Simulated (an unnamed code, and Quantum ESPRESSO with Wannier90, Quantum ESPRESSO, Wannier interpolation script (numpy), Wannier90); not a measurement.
## FeNi: Hall conductivities by two programs

The same cell of FeNi goes through two programs. Which numbers are robust?

Program: unnamed code, and Quantum ESPRESSO with Wannier90. Level of theory: PBE, plane waves, spinors with spin–orbit coupling; Wannier interpolation. Results are calculated unless marked as measured.

## 1. Set-up

It takes space group Cmmm (No. 65, orthorhombic). Conventional cell: a = 2.874 Å, b = 3.963 Å, c = 3.949 Å, α = 90.00°, β = 90.00°, γ = 90.00°. Nearest to Fe lie 4 Ni at 2.44 Å and 4 Fe at 2.45 Å. Nearest to Ni lie 4 Fe at 2.44 Å and 4 Ni at 2.45 Å. Farther neighbours are not listed.

The cell is taken from the Materials Project. The cell comes from a database of computed structures and need not be a phase that has been made.

## 2. SCF on spinors, the unnamed code

Anomalous and spin Hall currents need spin–orbit coupling here, so the states are spinors from the start. The run fixes the density and the energy scale for the windows of the Wannier step. With the coupling on, the direction of the moments lowers the symmetry and decides which components may be finite. A path through the zone is solved too, as a test for the model.

Starting order: parallel moments, majority spin along (0.00, 0.00, 1.00).

input.yaml

```yaml
crystal:
  lattice:
    - [1.437016, -1.981312, 0.0]
    - [1.437016, 1.981312, 0.0]
    - [0.0, 0.0, 3.949288]
  atoms:
    - { symbol: Fe, position: [0.0, 0.0, 0.0], spin: 2.8, spin_axis: [0.0, 0.0, 1.0] }
    - { symbol: Ni, position: [0.5, 0.5, 0.5], spin: 1.0, spin_axis: [0.0, 0.0, 1.0] }
kpoints:
  mp_grid: { grid: [9, 9, 5] }
  band_path:
    path:
      - [0.0, 0.0, 0.0]
      - [-0.5, 0.5, 0.0]
      - [-0.3815096059, 0.6184903941, 0.0]
      - [0.3815096059, 0.3815096059, 0.0]
      - [0.0, 0.0, 0.0]
      - [0.0, 0.0, 0.5]
    npoints: 15
scf:
  occupations: { method: methfessel_paxton, width: 0.01 }
  n_extra_bands: 20
  max_iter: 120
hamiltonian:
  xc: pbe
  pseudopotentials: { kind: nc_fr }
magnetization:
  noncollinear: true
  spin_orbit: true
basis:
  ecutwfc: 1070.0
output:
  write_bands: true
  eigenvalues: true
checkpoint:
  write: ck
```

On the command line:

```console
$ dft run input.yaml --threads 2 --pin off --max-ram 6144MiB --backend cpu --events-out ev --progress --plain --runs-dir out
```

Numbers of over 12 decimals in the logs are rounded to 6 here.

The program printed:

```text
Warning: basis.ecutwfc = 1070 eV is below the records' recommended 1333.357926 eV, and the density's cutoff is lower with it unless basis.ecutrho_ratio is high enough to keep the records' density cutoff: compare with a run at a higher cutoff
scf.n_extra_bands = 20 over 34 filled bands (N_el = 34.0): the run solves 54 bands
Engine: dft, aarch64-unknown-linux-gnu
Pseudopotentials: kind: nc_fr
[...]
k-point 0: bands = [... 30 lower, 17.4436, 17.6575, 18.0726, 18.2377, 18.3760, 18.7720, 18.7795, 20.2265, ... 16 higher]
  k-point 1: bands = [... 30 lower, 17.3868, 17.4786, 17.5617, 17.7416, 17.9833, 18.0707, 18.4998, 20.1732, ... 16 higher]
  k-point 2: bands = [... 30 lower, 17.2713, 17.3393, 17.3947, 17.5939, 17.7609, 18.0629, 18.0923, 19.6984, ... 16 higher]
  k-point 74: bands = [... 30 lower, 17.8946, 18.2521, 18.5517, 18.9717, 19.4386, 20.9686, 21.3084, 22.2509, ... 16 higher]
[key lines of the parts left out:]
SCF converged after 17 iterations
Magnetization: |M| = 3.2570 μB,  M = (-0.0000, -0.0000, +3.2570) μB
Free energy (F): -7975.267334 eV
Fermi energy:    18.596586 eV
```

Run time: 76 s. Hardware: 2 threads of Arm Neoverse V2, shared host; peak memory 0.66 GiB.

Numbers from this step:

```yaml
fermi_energy: 18.60 eV
magnetization: 3.257 μB
```

The run ends ferromagnetic, in the typed pattern.

The cutoff lies under the one recommended for these potentials, to save time; total energies need not be converged at it.

## 3. Overlaps and projections

The dense sums are done on a tight-binding model made from this coarse mesh. The frozen window covers the Fermi energy, where the model has to be best; the outer window reaches high to give the trial orbitals states to project on.

Trial orbitals: Fe 4s, Fe 4p, Fe 3d, Ni 4s, Ni 4p and Ni 3d (36 spinor functions). The windows are counted from the Fermi energy of the run before: outer to 48.0 eV above it, frozen to 3.0 eV.

input.yaml, the sections that differ from step 2:

```yaml
kpoints:
  mp_grid: { grid: [9, 9, 5] }
checkpoint:
  read: ck
  post_process_only: true
output:
  wannier:
    kmesh: [6, 6, 4]
    projections:
      - { species: Fe, l: s, shell: 4 }
      - { species: Fe, l: p, shell: 4 }
      - { species: Fe, l: d, shell: 3 }
      - { species: Ni, l: s, shell: 4 }
      - { species: Ni, l: p, shell: 4 }
      - { species: Ni, l: d, shell: 3 }
    seedname: w
    disentanglement: { window: [9.47, 66.6], frozen_window: [9.47, 21.6] }
# crystal, scf, hamiltonian, magnetization, basis: as in step 2
```

The program printed:

```text
[...]
Fe: the file doesn't list 4p, so it is added from the neutral free atom
Ni: the file doesn't list 4p, so it is added from the neutral free atom
[...]
Crystal: 2 atoms, lattice volume = 22.489 Å³
Basis set: ecut = 1070 eV, 1821 PW (Γ)
Bands: 54, of which v1, the nominal top of the filled ones, is band 34 counted from 1 (33 counted from 0)
Symmetry: 4 space group operations + 4 with time reversal
[...]
--- Band table (eV; the first three rows and the last of 75) ---
  k-point 0: bands = [... 30 lower, 17.4436, 17.6575, 18.0726, 18.2377, 18.3760, 18.7720, 18.7795, 20.2265, ... 16 higher]
  k-point 1: bands = [... 30 lower, 17.3868, 17.4786, 17.5617, 17.7416, 17.9833, 18.0707, 18.4998, 20.1732, ... 16 higher]
  k-point 2: bands = [... 30 lower, 17.2713, 17.3393, 17.3947, 17.5939, 17.7609, 18.0629, 18.0923, 19.6984, ... 16 higher]
  k-point 74: bands = [... 30 lower, 17.8946, 18.2521, 18.5517, 18.9717, 19.4386, 20.9686, 21.3084, 22.2509, ... 16 higher]
[key lines of the parts left out:]
Magnetization: |M| = 3.2570 μB,  M = (+0.0000, +0.0000, +3.2570) μB
Free energy (F): -7975.267334 eV
Fermi energy:    18.596586 eV
```

Elapsed: 2.6 min, on 2 threads; peak memory 1.7 GiB.

The run warns that some states missed the solver's threshold; the test on the path below shows whether that reached the model.

The run wrote the overlaps, projections and energies for the next step.

## 4. Berry-phase sums

The Berry curvature peaks sharply where spin–orbit coupling splits states near the Fermi energy, so the sum is repeated on finer meshes, and a temperature smooths the occupation step.

A script picks the subspace from the projections, lowers the spread by a short descent, and takes spin and orbital operators from the orthonormalised projections. Pairs of states closer than 0.02 eV are damped in the spin and orbital sums (the key broadening serves the optics alone). Meshes are rounded to multiples of the Wannier mesh, and the results are averaged over the point group, which imposes its zeros and equalities. The tops of the windows are set anew from the energies on the Wannier mesh. The key l_leaves_out drops the listed p shells from the orbital operator. Vectors are given as (σ_yz, σ_zx, σ_xy). The axis is that of the majority spin, which the programs print as a positive magnetization (up less down electrons); the magnetic moment of electrons points against their spin, so papers that count along it give the other sign.

berry.in

```
seed = w
model = projections
fermi_energy = 18.59659
temperature = 300
threads = 2
electrons = 18
moments = -0.000 -0.000 2.581  -0.000 0.000 0.678
meshes = 18 18 12  36 36 24  54 54 36
reduce_mesh = true
outer_window = 9.47 65.64
frozen_window = 9.47 21.60
subspace_iterations = 15
spread_steps = 150
start = atomic
l_leaves_out = 2 5  # p shells of the metals
broadening = 0.05
plane = -0.0 -0.5 -0.5  0 1 0  0 0 1
plane_points = 61
node_window = 0.2
node_mesh = 14
tight_binding_limit = true
bands_file = bands.tsv
path = 0 0 0  -0.5 0.5 0  -0.38150961 0.61849039 0  0.38150961 0.38150961 0  0 0 0  0 0 0.5
check_window = 1.5
```

On the command line:

```console
$ python berry.py berry.in
```

The program printed:

```text
Wannier interpolation of Berry-phase quantities

 bands 88, functions 36, k-points 144 (6 6 4), neighbours 8
 states in the outer window: 54 to 71; frozen: 20 to 24
 subspace: Omega_I = 20.0576 A^2 after 15 iterations; least singular value of the projections 7.67e-02; spread descent 45 steps; share on the trial orbitals 0.9909
 total spread 32.5839 A^2
   n      centre (A)                     spread (A^2)
   1    0.0000    0.0000    0.0000     1.3414
   2    0.0000    0.0000    0.0000     1.3646
   3    0.0000    0.0000    0.0000     1.5415
   4    0.0000    0.0000    0.0000     1.5888
   5    0.0000    0.0000    0.0000     1.5456
   6    0.0000    0.0000    0.0000     1.5980
[...]
sums are averaged over 8 operations of the point group (4 with time reversal)
 Fermi level of the model for 18 electrons at 300 K: 18.5739 eV (-23 meV from the typed one)

 bands on the path within 1.5 eV of the Fermi level: miss against the run's own, r.m.s. 5.5 meV, largest 50 meV (1442 levels)
 model ready after 21 s

 anomalous Hall conductivity at the Fermi level (S/cm)
   mesh            T = 0: yz          zx          xy    |  T: yz          zx          xy       seconds   points summed
   18   18   12          0.0         0.0      -517.2  |         0.0         0.0      -477.9       5.2      3888
   36   36   24          0.0         0.0      -721.8  |         0.0         0.0      -680.2       9.5      7488
   54   54   36          0.0         0.0      -745.2  |         0.0         0.0      -636.1      23.6     18000
 mesh 18 18 12: spin Hall z:xy x:yz y:zx      47.8     486.1     350.9; orbital    1041.8    1717.1    1445.0; Nernst   0.000   0.000   0.851
 mesh 36 36 24: spin Hall z:xy x:yz y:zx      -7.8     334.6     360.5; orbital    1062.7    1704.5    1362.9; Nernst   0.000   0.000   0.171
 mesh 54 54 36: spin Hall z:xy x:yz y:zx     -27.4     602.5     194.8; orbital    1058.3    1685.2    1409.3; Nernst   0.000   0.000   1.078
 without the off-diagonal position elements, mesh 36 36 24, at T:         0.0         0.0      -676.6
 largest part removed by the averaging on the shifted mesh 18 18 12 (noise of model and mesh): ahc 46, shc 252, ohc 144

 at the Fermi level, T = 300 K: states below 17.997, density of states 1.884 /eV a cell
 anomalous Nernst conductivity yz zx xy (A/(m K)):     0.000     0.000     1.078
 plasma energies xx yy zz (eV):    6.441    6.670    5.777
 spin moment of the model (muB):    0.000    0.000    3.329
 orbital moment about the atoms (muB):   0.0000   0.0000   0.0997
 spin Hall conductivity ((hbar/e) S/cm); rows current, columns field
   x         0.0        0.0        0.0
             0.0        0.0      602.5
             0.0      -65.1        0.0
   y         0.0        0.0    -1071.7
             0.0        0.0        0.0
           194.8        0.0        0.0
   z         0.0      -27.4        0.0
            48.5        0.0        0.0
             0.0        0.0        0.0
 orbital (atom-centred) Hall conductivity ((hbar/e) S/cm); rows current, columns field
   x         0.0        0.0        0.0
             0.0        0.0     1685.2
             0.0    -1256.4        0.0
   y         0.0        0.0    -1635.8
             0.0        0.0        0.0
          1409.3        0.0        0.0
   z         0.0     1058.3        0.0
         -1335.4        0.0        0.0
             0.0        0.0        0.0
[...]
curvature map on 61 x 61 points: largest |Omega| x y z (A^2)      385.1      391.7      736.0

 touching points of neighbouring bands within 0.2 eV: 39 found (15 s; the search isn't exhaustive)
    k (fractional)              lower band  E-EF (eV)  Chern number
  -0.4933   0.0106   0.5000       19       0.050 line or unresolved
   0.0106  -0.4933   0.5000       19       0.050 line or unresolved
  -0.3456  -0.2055   0.0000       18       0.124 line or unresolved
  -0.2055  -0.3456   0.0000       18       0.124 line or unresolved
   0.0125   0.0125  -0.0741       20       0.109 line or unresolved
  -0.2965  -0.2634   0.0000       18       0.101 line or unresolved
  -0.0125  -0.0125   0.0741       20       0.109 line or unresolved
   0.3623   0.1606   0.0000       18      -0.063 line or unresolved
   0.1606   0.3623   0.0000       18      -0.063 line or unresolved
   0.0634  -0.4062   0.0000       18      -0.179 line or unresolved
  -0.4062   0.0634   0.0000       18      -0.179 line or unresolved
  -0.2555  -0.3058   0.0000       18       0.128 line or unresolved
  -0.3254   0.4261   0.0000       16      -0.087 line or unresolved
   0.4261  -0.3254   0.0000       16      -0.087 line or unresolved
  -0.4110   0.0817   0.0000       18      -0.108 line or unresolved
   0.0817  -0.4110   0.0000       18      -0.108 line or unresolved
   0.2228  -0.4829  -0.5000       17       0.124 line or unresolved
  -0.4829   0.2228   0.5000       17       0.124 line or unresolved
  -0.0488   0.4724   0.5000       18       0.114 line or unresolved
   0.4724  -0.0488   0.5000       18       0.114 line or unresolved
   0.1696   0.1479   0.5000       19      -0.158 line or unresolved
  -0.2223   0.2223   0.3739       20       0.178       +1
   0.2223  -0.2223   0.3739       20       0.178       +1
   0.4517  -0.2158  -0.5000       17       0.015 line or unresolved
  -0.2158   0.4517  -0.5000       17       0.015 line or unresolved
  -0.4842   0.0213   0.5000       17      -0.045 line or unresolved
   0.0213  -0.4842   0.5000       17      -0.045 line or unresolved
   0.0125   0.0125   0.0741       20       0.109 line or unresolved
   0.5000  -0.5000   0.2506       15      -0.188 line or unresolved
  -0.1248  -0.0092   0.0000       19      -0.164 line or unresolved
  -0.0092  -0.1248   0.0000       19      -0.164 line or unresolved
  -0.1204   0.3775   0.0000       18      -0.089 line or unresolved
   0.3775  -0.1204   0.0000       18      -0.089 line or unresolved
  -0.2053  -0.1145  -0.5000       19      -0.162 line or unresolved
  -0.1145  -0.2053  -0.5000       19      -0.162 line or unresolved
  -0.2266   0.0902   0.0000       19       0.155 line or unresolved
   0.0902  -0.2266   0.0000       19       0.155 line or unresolved
  -0.0038   0.1458   0.0000       19      -0.137 line or unresolved
   0.1458  -0.0038   0.0000       19      -0.137 line or unresolved

 done after 86 s
```

Run time: 87 s. Hardware: 2 threads; peak memory 0.72 GiB; 2.2 min of CPU time.

Counting electrons on the dense mesh moves the Fermi energy by -23 meV from the typed one; the mesh and smearing of the self-consistent run and the miss of the model all enter. All sums of the script use the moved value.

The model follows the run's bands within 1.5 eV of the Fermi energy to 5.5 meV r.m.s. and 50 meV at worst, inside the 50 and 400 meV that were set as limits.

On the meshes from coarse to fine the Hall conductivity along the spin axis at 300 K reads -478, -680 and -636 S/cm. The last step changes it by about 7 %.

On the meshes from coarse to fine the spin Hall component z:xy at 300 K reads 48, -8 and -27 (hbar/e) S/cm. The value is small, and the last step changes it by about 20.

T = 300 K, mesh [54, 54, 36]. Table of anomalous Hall conductivity, xy by shift of the Fermi energy, zero at the neutral filling:

shift of the Fermi energy (eV), anomalous Hall conductivity, xy (S/cm) and a bar from the least value:
```
    -1.50       -742 ################
    -1.40       -630 #################
    -1.35       -780 ###############
    -1.25      -1825 
    -1.20      -1418 ######
    -1.10       -396 #####################
    -1.00       -493 ###################
    -0.95       -664 #################
    -0.85       -816 ###############
    -0.75      -1035 ###########
    -0.70      -1049 ###########
    -0.60       -922 #############
    -0.55       -875 ##############
    -0.45       -912 #############
    -0.35       -716 ################
    -0.30       -724 ################
    -0.20       -424 ####################
    -0.10       -216 #######################
    -0.05       -474 ###################
     0.00       -636 #################
     0.05       -626 #################
     0.10       -631 #################
     0.20       -560 ##################
     0.30       -353 #####################
     0.35       -258 #######################
     0.45       -166 ########################
     0.55       -112 #########################
     0.60        -34 ##########################
     0.70        254 ##############################
     0.75        258 ##############################
     0.85        -70 #########################
     0.95       -117 #########################
     1.00         32 ###########################
     1.10        -98 #########################
     1.20       -124 #########################
     1.25       -209 #######################
     1.35       -251 #######################
     1.40        -82 #########################
     1.50        121 ############################
```

T = 300 K, mesh [54, 54, 36]. Table of spin Hall conductivity, z:xy by shift of the Fermi energy, zero at the neutral filling:

```tsv
shift of the Fermi energy (eV)	spin Hall conductivity, z:xy ((hbar/e) S/cm)
-1.50	-426
-1.40	11.9
-1.35	209
-1.25	697
-1.20	582
-1.10	373
-1.00	173
-0.95	139
-0.85	125
-0.75	303
-0.70	409
-0.60	436
-0.55	448
-0.45	399
-0.35	219
-0.30	217
-0.20	92.8
-0.10	37.2
-0.05	14.7
0.00	-27.4
0.05	-16.6
0.10	-17.7
0.20	-46.2
0.30	24.8
0.35	37.9
0.45	69.5
0.55	79.7
0.60	99.5
0.70	146
0.75	161
0.85	87.1
0.95	80.9
1.00	98.8
1.10	42.1
1.20	6.2
1.25	-15.6
1.35	-46.6
1.40	-11.5
1.50	71
```

## 5. Self-consistent run, Quantum ESPRESSO

The second program starts from the same cell and the same pattern of moments (typed as fractions of the valence charge, somewhat larger).

Starting order: parallel moments, majority spin along (0.00, 0.00, 1.00).

scf.in

```
&control
  calculation = 'scf', prefix = 'w', outdir = './tmp', pseudo_dir = './pseudo'
/
&system
  ibrav = 0, nat = 2, ntyp = 2
  ecutwfc = 66
  occupations = 'smearing', smearing = 'fd', degauss = 0.003675
  nbnd = 55
  noncolin = .true., lspinorb = .true.
  starting_magnetization(1) = 0.262, angle1(1) = 0.0000, angle2(1) = 0.0000
  starting_magnetization(2) = 0.083, angle1(2) = 0.0000, angle2(2) = 0.0000
/
&electrons
  conv_thr = 1e-09, mixing_beta = 0.4, mixing_mode = 'local-TF', electron_maxstep = 100
/
CELL_PARAMETERS angstrom
 1.43701600 -1.98131200 0.00000000
 1.43701600 1.98131200 0.00000000
 0.00000000 0.00000000 3.94928800
ATOMIC_SPECIES
 Fe 1.0 Fe.upf
 Ni 1.0 Ni.upf
ATOMIC_POSITIONS crystal
 Fe 0.00000000 0.00000000 0.00000000
 Ni 0.50000000 0.50000000 0.50000000
K_POINTS automatic
 9 9 5 0 0 0
```

On the command line:

```console
$ OMP_NUM_THREADS=1 mpirun -n 2 pw.x -nk 2 -in scf.in > scf.out
```

The program printed:

```text
[excerpt: banner, timings and solver notes left out]
Program PWSCF v.7.5 starts
     bravais-lattice index     =            0
     lattice parameter (alat)  =       4.6252  a.u.
     unit-cell volume          =     151.7609 (a.u.)^3
     number of atoms/cell      =            2
     number of atomic types    =            2
     number of electrons       =        34.00
     number of Kohn-Sham states=           55
[...]
Called by *egterg:
     Called by h_psi:
     General routines
     Parallel routines
=------------------------------------------------------------------------------=
   JOB DONE.
=------------------------------------------------------------------------------=
=------------------------------------------------------------------------------=
   JOB DONE.
=------------------------------------------------------------------------------=
[key lines of the parts left out:]
total magnetization       =    -0.00    -0.00     3.26 Bohr mag/cell
!    total energy              =    -585.99803475 Ry
the Fermi energy is    18.5911 ev
convergence has been achieved in  11 iterations
```

Hardware: 2 MPI ranks.

This step gave:

```
Fermi energy           : 18.59 eV
magnetization          : 0, 0, 3.26 μB
absolute magnetization : 3.55 μB
```

The run ends ferromagnetic, in the typed pattern.

[end of part 1 of 2]

[Logs and program files are shortened in this print: banners, set-up blocks, solver, clock and traceback lines can be left out without a mark of their own.]

[Logs are printed without paths, hosts, clocks, repeated set-up lines and the standing remarks that a program may print on its own settings, such as how far it seeks lower states.]

[Hosts, paths, dates, database ids (printed as entryN), source tags and the programs' standing remarks are cut or masked in the printed files.]

[Where a cell is said to come from a database of computed structures, the database is the Materials Project.]

[Lattice constants of own cells that a recipe calls measured were typed without a cited source.]
